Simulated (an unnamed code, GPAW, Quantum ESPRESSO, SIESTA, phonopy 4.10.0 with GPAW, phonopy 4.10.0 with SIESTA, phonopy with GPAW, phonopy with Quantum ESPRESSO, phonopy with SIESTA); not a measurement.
# ZnSe (Stilleite): modes at Γ in several programs, part 2 of 2

Wanted: relaxed cell and Γ modes of ZnSe (Stilleite), from more than one program.

Quantum ESPRESSO 7.5; DFT LDA, plane waves, GBRV ultrasoft pseudopotentials (first level; the others are named where they enter).

So far, highest optical zone-centre mode (no LO-TO term) (cm⁻¹): step 5 (from forces to phonons, Quantum ESPRESSO LDA (own cell)) 218.

**8. Force constants by phonopy, GPAW LDA (own cell)**

Level of this step: DFT LDA, scalar-relativistic, plane waves, GPAW PAW setups (phonopy 4.10.0 with GPAW).

Contents of phonons.py:

```python
import numpy as np
import phonopy

ph = phonopy.load('phonopy_disp.yaml', produce_fc=False, is_nac=False)
f = np.load('forces.npy')
ph.forces = f - f.mean(axis=1, keepdims=True)
ph.produce_force_constants()
ph.symmetrize_force_constants()
ph.run_qpoints([[0, 0, 0]])
print('THz', np.round(ph.qpoints.frequencies[0], 3))
ph.set_irreps([0, 0, 0], degeneracy_tolerance=0.05)
ph.show_irreps()
```

Command:

```bash
> python phonons.py
```

The log of the run:

```text
THz [-0.     0.     0.     6.555  6.555  6.555]

-------------------------------
  Irreducible representations
-------------------------------
q-point: [0. 0. 0.]
Point group: -43m
Point group at q-point: -43m

Original rotation matrices:

     1         2         3         4         5         6
 --------  --------  --------  --------  --------  --------
  1  0  0   0  1  0   0  0  1  -1 -1 -1  -1 -1 -1   1  0  0
  0  1  0   0  0  1  -1 -1 -1   1  0  0   0  0  1  -1 -1 -1
  0  0  1  -1 -1 -1   1  0  0   0  1  0   0  1  0   0  0  1

     7         8         9        10        11        12
 --------  --------  --------  --------  --------  --------
  0  1  0   0  0  1  -1 -1 -1   1  0  0   0  1  0   0  0  1
  1  0  0   0  1  0   1  0  0   0  1  0   0  0  1  -1 -1 -1
 -1 -1 -1   1  0  0   0  0  1  -1 -1 -1   1  0  0   0  1  0

    13        14        15        16        17        18
 --------  --------  --------  --------  --------  --------
  1  0  0   0  1  0   0  0  1  -1 -1 -1   0  1  0   0  0  1
 -1 -1 -1   1  0  0   0  1  0   0  0  1  -1 -1 -1   1  0  0
  0  1  0   0  0  1  -1 -1 -1   1  0  0   0  0  1  -1 -1 -1

    19        20        21        22        23        24
 --------  --------  --------  --------  --------  --------
 -1 -1 -1   1  0  0   0  0  1  -1 -1 -1   1  0  0   0  1  0
  0  1  0   0  0  1   1  0  0   0  1  0   0  0  1  -1 -1 -1
  1  0  0   0  1  0   0  1  0   0  0  1  -1 -1 -1   1  0  0

Transformation matrix:

 0.000  0.500  0.500
-0.500 -0.500 -0.000
 0.500  0.000  0.500

Rotation matrices after transformation matrix:

     E        S4        C2        S4        C2        sgd
 --------  --------  --------  --------  --------  --------
  1  0  0   0  1  0  -1  0  0   0 -1  0   1  0  0   0  1  0
  0  1  0  -1  0  0   0 -1  0   1  0  0   0 -1  0   1  0  0
  0  0  1   0  0 -1   0  0  1   0  0 -1   0  0 -1   0  0  1

    C2        sgd       C3        sgd       C3        S4
 --------  --------  --------  --------  --------  --------
 -1  0  0   0 -1  0   0  0  1   0  0 -1   0  0  1   0  0 -1
  0  1  0  -1  0  0   1  0  0   0  1  0  -1  0  0   0 -1  0
  0  0 -1   0  0  1   0  1  0  -1  0  0   0 -1  0   1  0  0

    C3        sgd       C3        S4        C3        S4
 --------  --------  --------  --------  --------  --------
  0  0 -1   0  0  1   0  0 -1   0  0  1   0  1  0  -1  0  0
  1  0  0   0  1  0  -1  0  0   0 -1  0   0  0  1   0  0 -1
  0 -1  0   1  0  0   0  1  0  -1  0  0   1  0  0   0  1  0

    C3        sgd       C3        sgd       C3        S4
 --------  --------  --------  --------  --------  --------
  0 -1  0   1  0  0   0 -1  0   1  0  0   0  1  0  -1  0  0
  0  0  1   0  0 -1   0  0 -1   0  0  1   0  0 -1   0  0  1
 -1  0  0   0 -1  0   1  0  0   0  1  0  -1  0  0   0 -1  0

Character table:

  1 (  -0.000): T2
    ( 3,   0.0) ( 1, 180.0) ( 1, 180.0) ( 1, 180.0) ( 1, 180.0) ( 1,   0.0)
    ( 1, 180.0) ( 1,   0.0) ( 0,   0.0) ( 1,   0.0) ( 0,   0.0) ( 1, 180.0)
    ( 0,   0.0) ( 1,   0.0) ( 0,   0.0) ( 1, 180.0) ( 0,   0.0) ( 1, 180.0)
    ( 0,   0.0) ( 1,   0.0) ( 0,   0.0) ( 1,   0.0) ( 0,   0.0) ( 1, 180.0)

  4 (   6.555): T2
    ( 3,   0.0) ( 1, 180.0) ( 1, 180.0) ( 1, 180.0) ( 1, 180.0) ( 1,   0.0)
    ( 1, 180.0) ( 1,   0.0) ( 0,   0.0) ( 1,   0.0) ( 0,   0.0) ( 1, 180.0)
    ( 0,   0.0) ( 1,   0.0) ( 0,   0.0) ( 1, 180.0) ( 0,   0.0) ( 1, 180.0)
    ( 0,   0.0) ( 1,   0.0) ( 0,   0.0) ( 1,   0.0) ( 0,   0.0) ( 1, 180.0)
```

Numbers from this step:

* highest optical zone-centre mode (no LO-TO term): 218.7 cm⁻¹
* lowest optical zone-centre mode: 218.7 cm⁻¹

No LO-TO term; unit eigenvectors of the mass-weighted matrix. Modes at Γ, with each element's share of the kinetic energy:

| mode | frequency (cm⁻¹) | symmetry | Zn % | Se % |
| --- | --- | --- | --- | --- |
| 1 | 0.0 | T2 | 45 | 55 |
| 2 | 0.0 | T2 | 45 | 55 |
| 3 | 0.0 | T2 | 45 | 55 |
| 4 | 218.7 | T2 | 55 | 45 |
| 5 | 218.7 | T2 | 55 | 45 |
| 6 | 218.7 | T2 | 55 | 45 |

The highest optical mode goes from 218.2 cm⁻¹ in the first level to 218.7 cm⁻¹, in a cell 0.6 % smaller.

**9. Side by side: Quantum ESPRESSO LDA GBRV ultrasoft 45 (own cell) and GPAW LDA 600 (own cell)**

Modes are matched by rank at each shared wavevector, so modes of unlike symmetry can be paired where their order differs.

Numbers from this step:

```
root-mean-square difference : 0.47 cm⁻¹
largest difference          : 0.47 cm⁻¹
```

Mode numbers are those of the first run; the acoustic modes at Γ are left out. Frequencies side by side, by row:

| q (reciprocal lattice) | mode | Quantum ESPRESSO LDA GBRV ultrasoft 45 (own cell) (cm⁻¹) | GPAW LDA 600 (own cell) (cm⁻¹) |
| --- | --- | --- | --- |
| 0 0 0 | 4 | 218.2 | 218.7 |
| 0 0 0 | 5 | 218.2 | 218.7 |
| 0 0 0 | 6 | 218.2 | 218.7 |

The largest difference on the solved modes is 0.47 cm⁻¹, 0.22 % of the first level's highest frequency.

**10. The level's own cell, SIESTA LDA DZP**

A level has its own equilibrium cell, which is sought here; levels that aren't relaxed below take the first one's cell. Strictly confined atomic orbitals (DZP) keep the basis small; forces then carry an error of the basis and a ripple from the real-space grid.

This step: DFT LDA, numerical atomic orbitals (DZP), PseudoDojo norm-conserving pseudopotentials converted to PSML (SIESTA 5.4.2).

Contents of relax.py:

```python
import os
import numpy as np
from ase.io import read, write
from ase.units import Rydberg
from ase.calculators.siesta import Siesta
from ase.calculators.siesta.parameters import Species
from ase.constraints import FixSymmetry
from ase.optimize import BFGS
from ase.filters import FrechetCellFilter

def calculator(label):
    return Siesta(label='siesta', directory=label, command='mpirun -n 4 siesta < PREFIX.fdf > PREFIX.out', xc='PW92', basis_set='DZP',
                  energy_shift=0.005 * Rydberg, mesh_cutoff=800 * Rydberg, spin='non-polarized', pseudo_path=os.path.abspath('pseudo'), symlink_pseudos=True,
                  species=[Species(symbol=e, basis_set='DZP', pseudopotential=e + '.psml') for e in ['Zn', 'Se']],
                  fdf_arguments={'kgrid.MonkhorstPack': ['8 0 0 0.0', '0 8 0 0.0', '0 0 8 0.0'], 'SCF.DM.Tolerance': 1e-6, 'MaxSCFIterations': 200, 'SCF.MustConverge': True,
                                 'ElectronicTemperature': '0.01 eV', 'SCF.Mixer.Weight': 0.2, 'SCF.Mixer.History': 8, 'Diag.ParallelOverK': True,
                                 'Grid.CellSampling': ['0.5 0.5 0.0', '0.5 0.0 0.5', '0.0 0.5 0.5']})

atoms = read('POSCAR')
atoms.set_constraint(FixSymmetry(atoms, symprec=1e-3))
atoms.calc = calculator('relax')
opt = BFGS(FrechetCellFilter(atoms), trajectory='relax.traj')
if not opt.run(fmax=0.002, steps=80):
    raise RuntimeError('relaxation not converged')
print('cell', atoms.cell.cellpar().round(4), 'volume per atom', round(atoms.get_volume() / len(atoms), 4))
```

Contents of POSCAR:

```
Zn Se
 1.0000000000000000
     0.0000000000000000    2.7856995999999996    2.7856995999999992
     2.7856995999999996    0.0000000000000000    2.7856995999999992
     2.7856995999999996    2.7856995999999996    0.0000000000000000
 Zn  Se 
   1   1
Direct
  0.0000000000000000  0.0000000000000000 -0.0000000000000000
  0.2500000000000000  0.2500000000000000  0.2500000000000000
```

Command:

```bash
> python relax.py
```

The log of the run:

```text
[clock times left out]
Step          Energy          fmax
BFGS:    0    -8981.380523        0.079345
BFGS:    1    -8981.380763        0.062755
BFGS:    2    -8981.381163        0.000542
cell [ 3.9503  3.9503  3.9503 60.     60.     60.    ] volume per atom 21.7939
```

Relaxation path:

| step | energy less that of the first step (eV) | largest force (eV/Å) | volume (Å³) |
| --- | --- | --- | --- |
| 1 | 0.0000 | 0.0008 | 43.23 |
| 2 | -0.0002 | 0.0006 | 43.31 |
| 3 | -0.0006 | 0.0006 | 43.59 |

| conventional cell, symmetrised | before | after | change |
| --- | --- | --- | --- |
| a (Å) | 5.571 | 5.587 | +0.3 % |
| b (Å) | 5.571 | 5.587 | +0.3 % |
| c (Å) | 5.571 | 5.587 | +0.3 % |
| volume (Å³/atom) | 21.62 | 21.79 | +0.8 % |

Final coordinates:

```xyz
2
Lattice="0.0000 2.7933 2.7933 2.7933 0.0000 2.7933 2.7933 2.7933 0.0000" Properties=species:S:1:pos:R:3 pbc="T T T"
Zn    0.0000    0.0000    0.0000
Se    1.3966    1.3966    1.3966
```

Worked out from the results:

| Property | Result |
| --- | --- |
| volume per atom | 21.79 Å³ |

Its volume is 0.8 % above that of the first level.

**11. Displaced cells, SIESTA LDA DZP (own cell)**

Contents of forces.py:

```python
import os
import numpy as np
from ase.io import read, write
from ase.units import Rydberg
from ase.calculators.siesta import Siesta
from ase.calculators.siesta.parameters import Species
from glob import glob

def calculator(label):
    return Siesta(label='siesta', directory=label, command='mpirun -n 4 siesta < PREFIX.fdf > PREFIX.out', xc='PW92', basis_set='DZP',
                  energy_shift=0.005 * Rydberg, mesh_cutoff=800 * Rydberg, spin='non-polarized', pseudo_path=os.path.abspath('pseudo'), symlink_pseudos=True,
                  species=[Species(symbol=e, basis_set='DZP', pseudopotential=e + '.psml') for e in ['Zn', 'Se']],
                  fdf_arguments={'kgrid.MonkhorstPack': ['8 0 0 0.0', '0 8 0 0.0', '0 0 8 0.0'], 'SCF.DM.Tolerance': 1e-6, 'MaxSCFIterations': 200, 'SCF.MustConverge': True,
                                 'ElectronicTemperature': '0.01 eV', 'SCF.Mixer.Weight': 0.2, 'SCF.Mixer.History': 8, 'Diag.ParallelOverK': True,
                                 'Grid.CellSampling': ['0.5 0.5 0.0', '0.5 0.0 0.5', '0.0 0.5 0.5']})

forces = []
for name in sorted(glob('POSCAR-*')):
    atoms = read(name, format='vasp')
    atoms.calc = calculator(name.replace('POSCAR', 'disp'))
    forces.append(atoms.get_forces())
    print(name, 'energy', round(atoms.get_potential_energy(), 6), 'eV  largest force', round(float(abs(forces[-1]).max()), 5), 'eV/A', flush=True)
np.save('forces.npy', np.array(forces))
```

Contents of POSCAR:

```
Zn Se
 1.0000000000000000
     0.0000000000000000    2.7932609000000035    2.7932609000000022
     2.7932609000000004    0.0000000000000000    2.7932609000000013
     2.7932609000000004    2.7932609000000030    0.0000000000000000
 Zn  Se 
   1   1
Direct
  0.0000000000000000  0.0000000000000000  0.0000000000000000
  0.2500000000000001  0.2500000000000000  0.2500000000000000
```

Contents of displace.py:

```python
import phonopy
from phonopy.interface.calculator import read_crystal_structure, write_supercells_with_displacements

cell, info = read_crystal_structure('POSCAR', interface_mode='vasp')
ph = phonopy.Phonopy(cell, supercell_matrix=[1, 1, 1], primitive_matrix='P')
ph.generate_displacements(distance=0.02)
write_supercells_with_displacements('vasp', ph.supercell, ph.supercells_with_displacements)
ph.save('phonopy_disp.yaml')
print(len(ph.supercells_with_displacements), 'displaced supercells of', len(ph.supercell), 'atoms')
```

Command:

```bash
> python displace.py
> python forces.py
```

The log of the run:

```text
POSCAR-001 energy -8981.379715 eV  largest force 0.10348 eV/A
POSCAR-002 energy -8981.379716 eV  largest force 0.10322 eV/A
```

Numbers from this step:

| Property | Result |
| --- | --- |
| net force left over, by displaced cell | 0.00146, 2.90e-4 eV/Å |

The largest force component is 0.10 eV/Å.

**12. Force constants by phonopy, SIESTA LDA DZP (own cell)**

phonons.py is that of step 8.

Command:

```bash
> python phonons.py
```

The log of the run:

```text
THz [-0.    -0.    -0.     7.052  7.052  7.052]

-------------------------------
  Irreducible representations
-------------------------------
q-point: [0. 0. 0.]
Point group: -43m
Point group at q-point: -43m

Original rotation matrices:

     1         2         3         4         5         6
 --------  --------  --------  --------  --------  --------
  1  0  0   0  1  0   0  0  1  -1 -1 -1  -1 -1 -1   1  0  0
  0  1  0   0  0  1  -1 -1 -1   1  0  0   0  0  1  -1 -1 -1
  0  0  1  -1 -1 -1   1  0  0   0  1  0   0  1  0   0  0  1

     7         8         9        10        11        12
 --------  --------  --------  --------  --------  --------
[...]
13        14        15        16        17        18
 --------  --------  --------  --------  --------  --------
[...]
19        20        21        22        23        24
[...]
Transformation matrix:

 0.000  0.500  0.500
-0.500 -0.500  0.000
 0.500  0.000  0.500

Rotation matrices after transformation matrix:

     E        S4        C2        S4        C2        sgd
[...]
C2        sgd       C3        sgd       C3        S4
[...]
C3        sgd       C3        S4        C3        S4
 --------  --------  --------  --------  --------  --------
[...]
C3        sgd       C3        sgd       C3        S4
 --------  --------  --------  --------  --------  --------
[...]
0  0  1   0  0 -1   0  0 -1   0  0  1   0  0 -1   0  0  1
 -1  0  0   0 -1  0   1  0  0   0  1  0  -1  0  0   0 -1  0

Character table:

  1 (  -0.000): T2
    ( 3,   0.0) ( 1, 180.0) ( 1, 180.0) ( 1, 180.0) ( 1, 180.0) ( 1,   0.0)
    ( 1, 180.0) ( 1,   0.0) ( 0,   0.0) ( 1,   0.0) ( 0,   0.0) ( 1, 180.0)
    ( 0,   0.0) ( 1,   0.0) ( 0,   0.0) ( 1, 180.0) ( 0,   0.0) ( 1, 180.0)
[...]
4 (   7.052): T2
[...]
( 0,   0.0) ( 1,   0.0) ( 0,   0.0) ( 1, 180.0) ( 0,   0.0) ( 1, 180.0)
    ( 0,   0.0) ( 1,   0.0) ( 0,   0.0) ( 1,   0.0) ( 0,   0.0) ( 1, 180.0)
```

Numbers from this step:

| Quantity | Value |
| --- | --- |
| highest optical zone-centre mode (no LO-TO term) | 235.2 cm⁻¹ |
| lowest optical zone-centre mode | 235.2 cm⁻¹ |

No LO-TO term; unit eigenvectors of the mass-weighted matrix. The modes at Γ (shares of kinetic energy by element, %):

| mode | frequency (cm⁻¹) | symmetry | Zn % | Se % |
| --- | --- | --- | --- | --- |
| 1 | 0.0 | T2 | 45 | 55 |
| 2 | 0.0 | T2 | 45 | 55 |
| 3 | 0.0 | T2 | 45 | 55 |
| 4 | 235.2 | T2 | 55 | 45 |
| 5 | 235.2 | T2 | 55 | 45 |
| 6 | 235.2 | T2 | 55 | 45 |

The highest optical mode goes from 218 cm⁻¹ in the first level to 235 cm⁻¹, in a cell 0.8 % larger.

**13. The two compared: Quantum ESPRESSO LDA GBRV ultrasoft 45 (own cell) and SIESTA LDA DZP (own cell)**

Numbers from this step:

- root-mean-square difference: 17.02 cm⁻¹
- largest difference: 17.02 cm⁻¹

Optical modes, paired by symmetry label. Frequencies side by side, by row:

| q (reciprocal lattice) | mode | Quantum ESPRESSO LDA GBRV ultrasoft 45 (own cell) (cm⁻¹) | SIESTA LDA DZP (own cell) (cm⁻¹) |
| --- | --- | --- | --- |
| 0 0 0 | 4 | 218.2 | 235.2 |
| 0 0 0 | 5 | 218.2 | 235.2 |
| 0 0 0 | 6 | 218.2 | 235.2 |

The largest difference on the solved modes is 17.0 cm⁻¹, 7.8 % of the first level's highest frequency, on a mode that goes from 218 to 235 cm⁻¹.

**14. The ladder**

Results are set side by side.

Optical modes at the zone centre, no LO-TO term. Levels:

| level | volume (Å³/atom) | highest (cm⁻¹) | median (cm⁻¹) | lowest optical (cm⁻¹) | imaginary modes |
| --- | --- | --- | --- | --- | --- |
| Quantum ESPRESSO LDA GBRV ultrasoft 45 (own cell) | 21.62 | 218.2 | 218.2 | 218.2 | 0 |
| GPAW LDA 600 (own cell) | 21.49 | 218.7 | 218.7 | 218.7 | 0 |
| SIESTA LDA DZP (own cell) | 21.79 | 235.2 | 235.2 | 235.2 | 0 |

The highest mode spans 218.2 to 235.2 cm⁻¹ over the rows.

**15. Results**

```
space group after relaxation                                                       : F-43m
highest and lowest optical mode, Quantum ESPRESSO LDA GBRV ultrasoft 45 (own cell) : 218 and 218 cm⁻¹
highest and lowest optical mode, GPAW LDA 600 (own cell)                           : 219 and 219 cm⁻¹
highest and lowest optical mode, SIESTA LDA DZP (own cell)                         : 235 and 235 cm⁻¹
highest optical zone-centre mode (no LO-TO term) (first level)                     : 218.2 cm⁻¹
```

In words: With Quantum ESPRESSO LDA the optical modes of ZnSe (Stilleite) at the zone centre lie at 218 cm⁻¹, so it is stable at Γ. Without the LO-TO term the highest polar mode is the transverse one. Each in its own relaxed cell, GPAW LDA 600 misses Quantum ESPRESSO LDA GBRV ultrasoft 45 by 0.22 %, and SIESTA LDA DZP, the farthest, misses it by 7.8 % of its highest frequency (root mean square). GPAW LDA 600 (own cell) and SIESTA LDA DZP (own cell) stand 7.6 % apart by the same measure. Where modes are paired by rank, a crossing of modes can hide larger changes than these shares show. No row of the table has an imaginary mode at the zone centre; other wavevectors were not solved. No LO-TO term was added to the displaced-cell results, so polar modes near Γ lack their splitting. These are harmonic frequencies at zero temperature: anharmonic shifts and linewidths and thermal expansion are left out. The unnamed code's run uses PAW files made for PBE under another functional.

[Host names and launcher messages were left out of these logs when they were recorded.]

[Logs are printed without paths, hosts, clocks, repeated set-up lines and the standing remarks that a program may print on its own settings, such as how far it seeks lower states.]

[Hosts, paths, dates, database ids (printed as entryN), source tags and the programs' standing remarks are cut or masked in the printed files.]
